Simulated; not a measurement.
# Functionals, potentials and the resistivity of Er (P6_3/mmc), part 2 of 3

Each step names its level of theory.

So far. Step 2 (Tight relaxation): The largest force is now zero by symmetry and the largest stress component 0.0016 GPa. Step 3 (Tight relaxation (PBEsol, norm-conserving …): The largest force is now zero by symmetry and the largest stress component 1.2e-4 GPa, small enough for phonons.

## Step 4: Coupling and resistivity: PBEsol at its own relaxed cell (continued)

Level of this step: DFT PBEsol, scalar-relativistic, plane waves, norm-conserving pseudopotentials, 4f of the trivalent lanthanide in the core.

Solved on the 3×3×2 mesh alone; all other wavevectors are interpolated. The phonon branches at the labelled points (cm⁻¹):

| point | branch 1 | branch 2 | branch 3 | branch 4 | branch 5 | branch 6 |
| --- | --- | --- | --- | --- | --- | --- |
| Γ | 0 | 0 | 0 | 75 | 75 | 123 |
| halfway | 46 | 48 | 72 | 89 | 92 | 122 |
| M | 61 | 67 | 100 | 100 | 104 | 113 |
| halfway | 71 | 72 | 93 | 100 | 105 | 108 |
| K | 85 | 85 | 87 | 87 | 98 | 110 |
| halfway | 53 | 60 | 70 | 94 | 96 | 120 |
| Γ | 0 | 0 | 0 | 75 | 75 | 123 |
| halfway | 27 | 27 | 46 | 68 | 68 | 113 |
| A | 51 | 51 | 51 | 51 | 85 | 85 |
| halfway | 66 | 66 | 66 | 66 | 95 | 95 |
| L | 65 | 65 | 74 | 74 | 111 | 111 |
| halfway | 53 | 53 | 87 | 87 | 108 | 108 |
| H | 46 | 46 | 97 | 97 | 103 | 103 |
| halfway | 59 | 59 | 76 | 76 | 97 | 97 |
| A | 51 | 51 | 51 | 51 | 85 | 85 |
| jump to L | 65 | 65 | 74 | 74 | 111 | 111 |
| halfway | 60 | 62 | 90 | 92 | 105 | 114 |
| M | 61 | 67 | 100 | 100 | 104 | 113 |
| jump to H | 46 | 46 | 97 | 97 | 103 | 103 |
| halfway | 63 | 63 | 96 | 99 | 99 | 105 |
| K | 85 | 85 | 87 | 87 | 98 | 110 |

The phonon branches as a text plot (rows in cm⁻¹):

```
    121 |*****           *******
    115 |     **                                         ***
    110 |       *********       *        ****           *   *   *
    105 |       ***    **        *      *    *****       ** * **
    100 |     ***********              *          *        **** *
     95 |    ***  * * *  *            *       ***  **      * ***
     90 |   * *    ***    *       *  *       *       *    *     *
     85 |  **        ***   *       **       *    *    ** *
     80 | ** *      * ***   *     *        *      *     **      *
     74 |*         *   **    ***         **        *           *
     69 |       ***      *      *      **           *   *   *
     64 |      *        * *      *    * ****         *  ****
     59 |   * ****       *          **            *****  **** *
     54 |    **          *        ***       *    *    **
     49 |  *              **      *          ****            *
     44 |                 *     *
     38 |   *              *     *
     33 | **               **
     28 |  *                    *
     23 | *                 *
     18 |*                   * *
     13 |*                   * *
      8 |
      3 |                     *
         Γ      M    K        Γ   A       L    H       A|L M|H  K
```

The Eliashberg function α²F by phonon energy; read off at these points:

```
phonon energy (meV)      α²F   α²F tr
               0.50        0        0
               1.00   1.0e-4        0
               1.50   3.3e-4   1.0e-4
               2.00  0.00139   4.2e-4
               2.50  0.00381  0.00136
               3.00  0.00680  0.00308
               3.50   0.0108  0.00610
               4.00   0.0174   0.0115
               4.50   0.0276   0.0193
               5.00   0.0424   0.0310
               5.50   0.0662   0.0506
               6.00    0.273    0.286
               6.38    0.557    0.661
               6.50    0.551    0.658
               7.00    0.531    0.621
               7.50    0.452    0.531
               8.00    0.367    0.431
               8.50    0.274    0.259
               9.00    0.345    0.344
               9.50    0.427    0.469
               9.66    0.444    0.508
              10.00    0.393    0.448
              10.50    0.342    0.381
              11.00    0.329    0.363
              11.50    0.302    0.342
              12.00    0.242    0.266
              12.50    0.598    0.727
              13.00    0.479    0.577
              13.50    0.204    0.236
              14.00   0.0810   0.0897
              14.50   0.0401   0.0409
```

Resistivity, by row:

| T (K) | ρ_xx (μΩ cm) | ρ_yy | ρ_zz | ρ by Ziman's lowest order, mean | ρ by relaxation times, mean | within 2 % of the coarser mesh |
| --- | --- | --- | --- | --- | --- | --- |
| 20 | 0.5142 | 0.5142 | 0.2971 | 0.6944 | 0.4482 | no |
| 50 | 6.534 | 6.534 | 3.951 | 6.192 | 5.405 | no |
| 80 | 13.47 | 13.47 | 8.126 | 12.18 | 11.08 | no |
| 100 | 17.85 | 17.85 | 10.75 | 16.03 | 14.67 | no |
| 150 | 28.36 | 28.36 | 17 | 25.35 | 23.29 | no |
| 200 | 38.64 | 38.64 | 23.03 | 34.5 | 31.7 | no |
| 273 | 53.58 | 53.58 | 31.64 | 47.77 | 43.92 | no |
| 300 | 59.12 | 59.12 | 34.78 | 52.69 | 48.44 | no |
| 400 | 79.82 | 79.82 | 46.32 | 71.05 | 65.28 | no |
| 500 | 100.8 | 100.8 | 57.73 | 89.72 | 82.34 | no |
| 600 | 122.1 | 122.1 | 69.08 | 108.7 | 99.59 | no |
| 800 | 165.3 | 165.3 | 91.9 | 147.8 | 134.5 | no |

Some points of the scattering mesh along the symmetry lines, up to three branches each (those of largest λ), at most 39 rows; the frequencies are those of the scattering step, which can differ from the solved and plainly interpolated ones; single rows converge slowly. Mode couplings:

```csv
q1,q2,q3,branch,ħω (meV),λ_q,half width (meV)
0.3333,0,0,1,6.51,0.102,0.0222
0.3333,0,0,3,10.49,0.128,0.0721
0.3333,0,0,5,11.81,0.136,0.0972
0.3333,0.3333,0,1,9.95,0.18,0.091
0.3333,0.3333,0,2,9.95,0.18,0.091
0.3333,0.3333,0,3,10.62,0.125,0.072
0,0,0.125,3,2.98,0.0944,0.00429
0,0,0.125,4,8.3,0.104,0.0368
0,0,0.125,5,8.3,0.104,0.0368
0.0833,0,0.5,1,6.29,0.0702,0.0142
0.0833,0,0.5,3,6.39,0.106,0.0221
0.0833,0,0.5,4,6.39,0.106,0.0221
0.4167,0,0.5,1,8.09,0.211,0.0709
0.4167,0,0.5,2,8.09,0.211,0.0709
0.4167,0,0.5,3,9.05,0.129,0.0539
0.25,0.25,0.5,1,6.2,0.359,0.0707
0.25,0.25,0.5,2,6.2,0.359,0.0707
0.25,0.25,0.5,3,11.08,0.0895,0.0563
0.5,0,0.375,1,7.68,0.208,0.0629
0.5,0,0.375,3,9.1,0.164,0.0693
0.5,0,0.375,5,12.16,0.149,0.113
0.3333,0.3333,0.5,1,5.65,0.521,0.085
0.3333,0.3333,0.5,2,5.65,0.521,0.085
0.3333,0.3333,0.5,3,11.87,0.108,0.0781
0.3333,0.3333,0,1,9.95,0.18,0.091
0.3333,0.3333,0,2,9.95,0.18,0.091
0.3333,0.3333,0,3,10.62,0.125,0.072
```

Largest shares of lambda; single rows converge slowly. Strongest modes:

| q1 | q2 | q3 | star | branch | ħω (meV) | λ_q | half width (meV) |
| --- | --- | --- | --- | --- | --- | --- | --- |
| 0.25 | 0.3333 | 0.375 | 24 | 1 | 5.934 | 0.4253 | 0.07667 |
| 0.1667 | 0.3333 | 0.375 | 24 | 1 | 6.24 | 0.3276 | 0.06531 |
| 0.25 | 0.3333 | 0.375 | 24 | 2 | 6.63 | 0.3189 | 0.07177 |
| 0.1667 | 0.3333 | 0.25 | 24 | 1 | 6.423 | 0.2976 | 0.06285 |
| 0.25 | 0.3333 | 0.25 | 24 | 1 | 6.736 | 0.2944 | 0.06839 |
| 0.08333 | 0.4167 | 0.375 | 24 | 1 | 6.908 | 0.2585 | 0.06315 |
| 0.08333 | 0.4167 | 0.25 | 24 | 1 | 6.712 | 0.2484 | 0.0573 |
| 0.1667 | 0.3333 | 0.375 | 24 | 2 | 7.305 | 0.2451 | 0.06696 |

300 K. Table of cumulative share of the conductivity by mean free path:

| mean free path (nm) | along x | along z |
| --- | --- | --- |
| 0.447 | 0.00227 | 1.2e-5 |
| 0.501 | 0.00249 | 1.4e-5 |
| 0.562 | 0.00279 | 3.0e-5 |
| 0.631 | 0.00279 | 5.4e-5 |
| 0.708 | 0.00286 | 2.6e-4 |
| 0.794 | 0.00317 | 0.00103 |
| 0.891 | 0.00457 | 0.00371 |
| 1 | 0.015 | 0.0110 |
| 1.12 | 0.0383 | 0.0162 |
| 1.26 | 0.0726 | 0.0324 |
| 1.41 | 0.104 | 0.0870 |
| 1.58 | 0.160 | 0.229 |
| 1.78 | 0.239 | 0.374 |
| 2.00 | 0.329 | 0.533 |
| 2.24 | 0.461 | 0.689 |
| 2.51 | 0.549 | 0.753 |
| 2.82 | 0.736 | 0.833 |
| 3.16 | 0.848 | 0.886 |
| 3.55 | 0.935 | 0.951 |

Resistivity by mesh:

| mesh | T (K) | mean rho (μΩ cm) |
| --- | --- | --- |
| 12x12x8 | 20 | 0.4419 |
| 12x12x8 | 300 | 51.01 |
| 12x12x8 | 800 | 140.8 |
| 6x6x4 | 20 | 0.5352 |
| 6x6x4 | 300 | 67.47 |
| 6x6x4 | 800 | 176.7 |

No LO-TO term; unit eigenvectors of the mass-weighted matrix. Modes at Γ:

```csv
mode,frequency (cm⁻¹),symmetry
1,0.0,unnamed
2,0.0,unnamed
3,0.0,unnamed
4,74.9,E2g
5,74.9,E2g
6,122.6,B1g
```

Displacements in mode 4 (74.9 cm⁻¹), the largest set to 1:
```
Er1 -1.00  0.01  0.00
Er2  1.00 -0.01  0.00
```

Displacements in mode 6 (122.6 cm⁻¹), the largest set to 1:
```
Er1  0.00  0.00  1.00
Er2  0.00  0.00 -1.00
```

Phonopy on the run's constants, 19x19x11 mesh, Gaussian sigma 2.0 cm⁻¹. Table of modes, Er by wavenumber; read off at these points:

wavenumber (cm⁻¹), modes, Er (1/cm⁻¹/cell) and a bar:
```
     -5.0      0.000 
      0.0      0.000 
      5.0      0.000 
     10.0      0.001 
     15.0      0.002 
     20.0      0.003 #
     25.0      0.004 #
     30.0      0.008 ##
     35.0      0.010 ###
     40.0      0.016 #####
     45.0      0.026 ########
     50.0      0.068 ####################
     55.0      0.080 ########################
     58.3      0.083 ########################
     60.0      0.082 ########################
     65.0      0.075 ######################
     70.0      0.067 ####################
     75.0      0.071 #####################
     80.0      0.081 ########################
     85.0      0.088 ##########################
     90.0      0.085 #########################
     95.0      0.089 ##########################
    100.0      0.096 ############################
    102.6      0.102 ##############################
    105.0      0.096 ############################
    110.0      0.083 ########################
    115.0      0.044 #############
    120.0      0.021 ######
    125.0      0.004 #
    130.0      0.000
```

Some states were left unconverged by the eigensolver. By its own test the run is not converged in the mesh. λ = 0.721 and 51.0 μΩ cm at 300 K. The run's own test puts 46 % between its two finest meshes on the component of the resistivity at 300 K that moves most, so it is not converged.

## Step 5: Resistivity: the database cell, unrelaxed

The base functional is run at the starting cell, unrelaxed, so that the lattice constant is the database's and not the functional's.

This step: DFT PBE, scalar-relativistic, plane waves, norm-conserving pseudopotentials, 4f of the trivalent lanthanide in the core.

The input, input.yaml:

```yaml
crystal:
  lattice:
    - [3.5588, 0.0, 0.0]
    - [-1.7794, 3.082011207, 0.0]
    - [0.0, 0.0, 5.5874]
  atoms:
    - { symbol: Er, position: [0.3333333333, 0.6666666667, 0.25] }
    - { symbol: Er, position: [0.6666666667, 0.3333333333, 0.75] }
kpoints:
  mp_grid: { grid: [9, 9, 4] }
hamiltonian:
  xc: pbe
  pseudopotentials:
    kind: nc
    paw: { Er: "pseudopotentials/pbe/nc/lanthanide_3plus/Er.nc.paw" }
scf:
  occupations: { method: methfessel_paxton, width: 0.2 }
output:
  eigenvalues: true
phonons:
  method: dfpt
  qmesh: [3, 3, 2]
  temperatures: { t_max: 1000, t_step: 50 }
  qpath:
    path:
      - [[0.0, 0.0, 0.0], [0.5, 0.0, 0.0], [0.33333333, 0.33333333, 0.0], [0.0, 0.0, 0.0], [0.0, 0.0, 0.5], [0.5, 0.0, 0.5], [0.33333333, 0.33333333, 0.5], [0.0, 0.0, 0.5]]
      - [[0.5, 0.0, 0.5], [0.5, 0.0, 0.0]]
      - [[0.33333333, 0.33333333, 0.5], [0.33333333, 0.33333333, 0.0]]
    npoints: 10
  electrical_resistivity:
    mesh: [12, 12, 8]
    temperatures: [20.0, 50.0, 80.0, 100.0, 150.0, 200.0, 273.0, 300.0, 400.0, 500.0, 600.0, 800.0]
  superconductivity: { mesh: [12, 12, 8], eliashberg_equations: false }
```

On the command line:

```bash
$ dft run input.yaml --threads 4 --pin off --max-ram 10240MiB --backend cpu --events-out ev --progress --plain --runs-dir out
```

Numbers of over 12 decimals in the logs are rounded to 6 here.

What it wrote:

```text
[...]
Crystal: 2 atoms, lattice volume = 61.284 Å³
Basis set: ecut = 761.918815 eV, 2917 PW (Γ), exchange–correlation on 72×72×108 points (8 copies of the dense FFT grid, shifted against one another)
Bands: 15, of which v1, the nominal top of the filled ones, is band 11 counted from 1 (10 counted from 0)
Symmetry: 24 space group operations
k-points: 36 of 324
[...]
SCF iter   1: F=—  HF=-2456.841149 eV  |F-HF|=—  |Δ(HF+E_count)|=         —  Δρ=1.36e-2  dr2=1.66e-1  ethr=3.10e-3  ⟨swp⟩=4.7  Hψ=2386  notcnv=0
[...]
SCF iter   8: F=-2456.807469 eV  HF=-2456.807469 eV  |F-HF|=0.00e0  |Δ(HF+E_count)|=  2.27e-12  S|Δr|=    0.00e0  Δρ=1.71e-8  dr2=1.51e-13  ethr=1.00e-12  ⟨swp⟩=6.9  Hψ=2989  notcnv=0
SCF 1 converged in 8 iterations: F = -2456.807469 eV  dr2 = 1.51e-13
[...]
SCF iter   1: F=—  HF=-2456.841149 eV  |F-HF|=—  |Δ(HF+E_count)|=         —  Δρ=1.36e-2  dr2=1.66e-1  ethr=3.10e-3  ⟨swp⟩=4.7  Hψ=2386  notcnv=0
[...]
SCF iter   8: F=-2456.807469 eV  HF=-2456.807469 eV  |F-HF|=4.55e-13  |Δ(HF+E_count)|=  2.27e-12  S|Δr|=    0.00e0  Δρ=1.70e-8  dr2=1.50e-13  ethr=1.00e-12  ⟨swp⟩=2.6  Hψ=1124  notcnv=0
SCF 2 converged in 8 iterations: F = -2456.807469 eV  dr2 = 1.50e-13
[...]
SCF converged after 8 iterations
[...]
Free energy (F): -2456.807469 eV
[...]
Internal energy: -2456.809002 eV  (E = F + TS)
E sigma→0 (E₀):  -2456.807852 eV
Entropy (-TS):   0.001533 eV (0.767 meV/atom)
Fermi energy:    10.194738 eV
[...]
--- Band table (eV; the first three rows and the last of 36) ---
  k-point 0: bands = [... 7 lower, -14.1823, 4.6962, 7.9155, 11.1435, 12.1391, 12.1391, 12.4983, 12.8466]
  k-point 1: bands = [... 7 lower, -14.2405, 5.1450, 7.5079, 10.9051, 11.9770, 11.9770, 12.0653, 12.5041]
  k-point 2: bands = [... 7 lower, -14.2748, 6.3040, 6.3040, 11.2349, 11.2349, 12.0535, 12.0535, 12.0535]
  k-point 35: bands = [... 7 lower, -14.2957, 9.6012, 9.6012, 9.7517, 9.7517, 10.6437, 10.6437, 13.2885]
[...]
ASR residual: 1.461e-5 → 0.000e0 eV/Å²; symmetrization residual: 2.090e-14 eV/Å²
  ASR residual per site (eV/Å²): 1.46e-5 1.46e-5
  Γ frequencies (cm⁻¹): 0.00 0.00 0.00 71.04 71.04 114.11
--- Phonons (arbitrary-q DFPT): 6 irreducible q on the 3×3×2 mesh ---
[...]
interpolated dispersion: 93 rows × 6 modes
[...]
--- Electrical resistivity: potentials and phonons of a 3×3×2 supercell ---
[...]
at the Fermi level of each mesh (of a tensor a third of its trace):
[...]
12×12×8                     1.6813              4.0732    0.6315    0.7035           8.470
          6×6×4                     1.7400              3.7711    0.6386    0.7389           8.567
  resistivity on the deck's mesh, µΩ·cm:
[...]
20.00     4.5270e-1              no     5.3557e-1     5.3557e-1     2.8696e-1       7.2065e-1         4.6651e-1
     50.00      5.9658e0              no      6.9792e0      6.9792e0      3.9390e0        6.5333e0          5.6651e0
     80.00      1.2294e1              no      1.4394e1      1.4394e1      8.0931e0        1.2857e1          1.1590e1
    100.00      1.6293e1              no      1.9081e1      1.9081e1      1.0715e1        1.6927e1          1.5347e1
    150.00      2.5914e1              no      3.0359e1      3.0359e1      1.7026e1        2.6823e1          2.4399e1
    200.00      3.5331e1              no      4.1396e1      4.1396e1      2.3201e1        3.6567e1          3.3264e1
    273.00      4.9005e1              no      5.7431e1      5.7431e1      3.2153e1        5.0784e1          4.6151e1
    300.00      5.4073e1              no      6.3379e1      6.3379e1      3.5462e1        5.6075e1          5.0932e1
    400.00      7.2994e1              no      8.5617e1      8.5617e1      4.7748e1        7.5924e1          6.8799e1
    500.00      9.2203e1              no      1.0825e2      1.0825e2      6.0117e1        9.6236e1          8.6957e1
    600.00      1.1168e2              no      1.3122e2      1.3122e2      7.2597e1        1.1700e2          1.0537e2
    800.00      1.5104e2              no      1.7760e2      1.7760e2      9.7900e1        1.5961e2          1.4253e2
[...]
vibrations of 18 cells: unjudged by the run; compare a larger repeat
[...]
--- Superconductivity: potentials and phonons of a 3×3×2 supercell ---
[...]
mesh         λ    ħω_log (meV)  μ* declared at (meV)
        12×12×8    0.6315           8.470                9.101
          6×6×4    0.6386           8.567                9.193
  λ by the species' shares of the modes' patterns: Er 0.6315
[...]
0.08      3.138         3.238             -             -             -             -              -
      0.10      2.610         2.685             -             -             -             -              -
      0.12      2.123         2.179             -             -             -             -              -
      0.13      1.897         1.945             -             -             -             -              -
      0.14      1.682         1.723             -             -             -             -              -
      0.16      1.291         1.321             -             -             -             -              -
      0.20      0.671         0.685             -             -             -             -              -
[...]
vibrations of 18 cells: unjudged by the run; compare a larger repeat
[...]
```

The job ended after 3.3 min (4 threads of Arm Neoverse V1, shared host; peak memory 2.2 GiB).

This step gave:

- volume per atom: 30.64 Å³
- zero point energy: 0.02959 eV/cell
- highest frequency, solved or plainly interpolated: 114.8 cm⁻¹
- Debye temperature (second moment): 153 K
- resistivity at 300 K: 54.07 μΩ cm, mean of the axes
- coupling constant λ: 0.6315
- density of states at the Fermi level: 1.681 states/eV a spin and cell
- log mean phonon energy ħω_log: 8.47 meV
- transport coupling constant λ_tr: 0.6924, 0.6924, 0.7258 (xx, yy, zz)
- Drude plasma energy: 3.596, 3.596, 4.89 eV (xx, yy, zz)
- resistivity times mean free path: 13.74, 13.74, 7.024 × 10⁻¹⁶ Ω m² (xx, yy, zz)
- second-moment phonon energy ħω₂: 9.101 meV
- coupling λ by branch: 0.158, 0.134, 0.106, 0.0908, 0.0815, 0.0606 (branches by rank of frequency)

The Eliashberg function α²F has structure finer than the step of the table below, so its rows give means over 0.5 meV, whole bins alone (the curve runs from 0.055 to 13.9 meV). Peaks (meV: height): α²F 6.50: 0.586, 10.11: 0.403, 12.08: 0.595; α²F tr 6.50: 0.725, 10.11: 0.450, 12.08: 0.728.

The Eliashberg function α²F by phonon energy; means over each step:

```
phonon energy (meV)      α²F   α²F tr
                1.0   5.3e-5        0
                1.5   3.0e-4   9.3e-5
                2.0  0.00119   3.9e-4
                2.5  0.00304  0.00122
                3.0  0.00569  0.00283
                3.5  0.00942  0.00552
                4.0   0.0152   0.0101
                4.5   0.0238   0.0169
                5.0   0.0376   0.0282
                5.5   0.0596   0.0478
                6.0    0.113    0.105
                6.5    0.503    0.611
                7.0    0.504    0.602
                7.5    0.406    0.481
                8.0    0.358    0.404
                8.5    0.285    0.276
                9.0    0.331    0.342
                9.5    0.374    0.422
               10.0    0.362    0.412
               10.5    0.313    0.344
               11.0    0.305    0.333
               11.5    0.316    0.361
               12.0    0.498    0.602
               12.5    0.455    0.541
               13.0    0.222    0.251
               13.5   0.0530   0.0506
```

Some states were left unconverged by the eigensolver. By its own test the run is not converged in the mesh. λ = 0.631 and 54.1 μΩ cm at 300 K. This session holds no earlier run at the same level of theory and cell to set it against. The run's own test puts 38 % between its two finest meshes on the component of the resistivity at 300 K that moves most, so it is not converged.

## Step 6: Relaxing tightly for phonons (PBE, norm-conserving pseudopotentials)

The cell is relaxed at this level, with tight thresholds.

input.yaml, the sections that differ from step 5:

```yaml
crystal:
  lattice:
    - [3.5721124329, 0.0, 0.0]
    - [-1.7860562165, 3.0935401121, 0.0]
    - [0.0, 0.0, 5.5295441535]
  atoms:
    - { symbol: Er, position: [0.3333333333, 0.6666666667, 0.25] }
    - { symbol: Er, position: [0.6666666667, 0.3333333333, 0.75] }
kpoints:
  mp_grid: { grid: [9, 9, 6] }
output:
  forces: true
  stress: true
  eigenvalues: true
relax:
  adjacent_minimum: "off"
  f_tol: 0.001
  max_steps: 60
  cell: { stress_tol: 0.01 }
# hamiltonian, scf: as in step 5
# phonons: removed
```

What it wrote:

```text
[the first part of the log is left out]
  E_kinetic    = 606.201320
  E_local      = -1167.286450  (includes V_loc(G=0)·N_el)
  E_nonlocal   = -11.794527
  E_hartree    = 352.054939
  E_xc         = -626.307976
  E_vxc        = -414.110599  (∫ρ·V_xc dr)
  E_ewald      = -1609.671770
  E_smearing   = 0.001427  (= −TS)
  E_closure    = -0.000000  (closes the sum)
  Σ components = -2456.803038   (vs F -2456.803038, Δ=0.00e0)
[...]
--- Stress (GPa, compression-positive) ---
       -0.000590       0.000000      -0.000000
        0.000000      -0.000590       0.000000
       -0.000000       0.000000       0.001619
  P = ⅓ Tr σ = 0.0001 GPa (0.001 kbar)
--- Band table (eV; the first three rows and the last of 48) ---
[...]
--- Relaxed structure (3 steps of the walk, 3 accepted, 1 SCFs on fresh bases) ---
[...]
cell:  # Å, volume = 61.0356 Å³
    - [3.570265, 2.8852577234321773e-11, 0]
    - [-1.785133, 3.091940, 0]
    - [0, 0, 5.529063]
  atoms:
    - { symbol: Er, position: [0.333333, 0.666667, 0.250000] }
    - { symbol: Er, position: [0.666667, 0.333333, 0.750000] }
```

It took 6.1 s on 4 threads; peak memory 0.39 GiB.

Little changed from the start: no atom moved by 0.005 Å and no cell edge by 0.1 %.

Numbers from this step:

```
pressure        : 1.47e-4 GPa
volume per atom : 30.52 Å³
```

The largest force is now zero by symmetry and the largest stress component 0.0016 GPa, small enough for phonons.

[end of part 2 of 3]

[Logs are printed without paths, hosts, clocks, repeated set-up lines and the standing remarks that a program may print on its own settings, such as how far it seeks lower states.]

[Hosts, paths, dates, database ids (printed as entryN), source tags and the programs' standing remarks are cut or masked in the printed files.]
